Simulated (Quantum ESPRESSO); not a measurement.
# Rb: heat capacity C_V against temperature, fitted and tested on a withheld row

This is not the structure that Rb takes at ambient pressure and room temperature (bcc); it is a model or a phase of other conditions.

System: Rb, 1 Rb in the cell, space group Fm-3m. Cell as run: a = 4.794, b = 4.794, c = 4.794 Å, angles 60.0, 60.0, 60.0°, 1 atoms. From the study “Rb (Fm-3m): from the cell to the phonon bands”.

Method: DFT LDA, scalar-relativistic, plane waves, PseudoDojo norm-conserving pseudopotentials (Quantum ESPRESSO 7.5). Settings shared by all rows: cutoff 46 Ry, 12×12×12 k-mesh, Marzari-Vanderbilt occupations, smearing width 0.02 Ry, 4×4×4 q-mesh, acoustic sum rule “simple”, DOS mesh 11×11×11. These are harmonic frequencies at zero temperature: anharmonic shifts and linewidths and thermal expansion are left out. The structure comes from a database and need not be the phase that is stable at ambient conditions.

Harmonic thermodynamic functions per atom, summed over the density of states scaled to three modes an atom; melting is ignored.

Results; the value marked ? is withheld:

| temperature (K) | heat capacity C_V (J/mol-atom/K) |
| --- | --- |
| 0 | 0.00 |
| 50 | 22.89 |
| 100 | ? |
| 200 | 24.81 |
| 300 | 24.88 |
| 400 | 24.91 |
| 500 | 24.92 |
| 600 | 24.93 |
| 700 | 24.93 |
| 800 | 24.94 |
| 900 | 24.94 |
| 1000 | 24.94 |

**Question.** Fit the rows given and predict the heat capacity C_V at temperature = 100 K.

**Law.** At high temperature the harmonic heat capacity approaches 3R as C_V = 3R (1 − Θ²/20T² + b/T⁴), a parabola in 1/T², with Θ the second-moment Debye temperature. Only rows above 0.85 × 3R are used. In symbols, C_V = c0 + c1 w + c2 w², w = 10⁴/T², with heat capacity C_V in J/mol-atom/K.

**Fit.** Least squares on 10 rows gives c0 = 24.9445, c1 = -0.54829 and c2 = 0.0086643.

```
temperature (K)         w  computed     fit  computed − fit
             50         4     22.89  22.890           0.000
            200      0.25     24.81  24.808           0.002
            300   0.11111     24.88  24.884          -0.004
            400    0.0625     24.91  24.910           0.000
            500      0.04     24.92  24.923          -0.003
            600  0.027778     24.93  24.929           0.001
            700  0.020408     24.93  24.933          -0.003
            800  0.015625     24.94  24.936           0.004
            900  0.012346     24.94  24.938           0.002
           1000      0.01     24.94  24.939           0.001
```

The intercept, 24.94, stands against 3R = 24.94 J/(mol K). From the linear term, Θ = √(−20 × 10⁴ c1 / c0) = 66.3 K.

**Prediction.** At temperature = 100 K, w = 1, so the law predicts 24.405 J/mol-atom/K. The computed value is 24.40 J/mol-atom/K, within one unit of its last digit of the prediction. The row lies between fitted rows, so this is an interpolation. The miss is of the size of the rounding of the printed values.

Wall times in the study that this comes from, which may hold more runs than are used here (LDA, Rb, 1 atom, k-mesh 12×12×12, cutoff 46 Ry), on shared hosts:

| program | run | q-mesh | hardware | wall time |
| --- | --- | --- | --- | --- |
| Quantum ESPRESSO's pw.x | SCF | – | 4 MPI ranks of Arm Neoverse V2 | 6.7 s |
| Quantum ESPRESSO's ph.x | phonons by linear response | 4×4×4 | 4 MPI ranks of Arm Neoverse V2 | 24 min |
| Quantum ESPRESSO's matdyn.x | phonon density of states | 4×4×4 | 1 thread of Arm Neoverse V2 | 0.59 s |

Each time is that of one step. Some steps read the files of earlier runs, which need not all be listed here.

[Host names and launcher messages were left out of these logs when they were recorded.]

[Logs are printed without paths, hosts, clocks, repeated set-up lines and the standing remarks that a program may print on its own settings, such as how far it seeks lower states.]

[Hosts, paths, dates, database ids (printed as entryN), source tags and the programs' standing remarks are cut or masked in the printed files.]
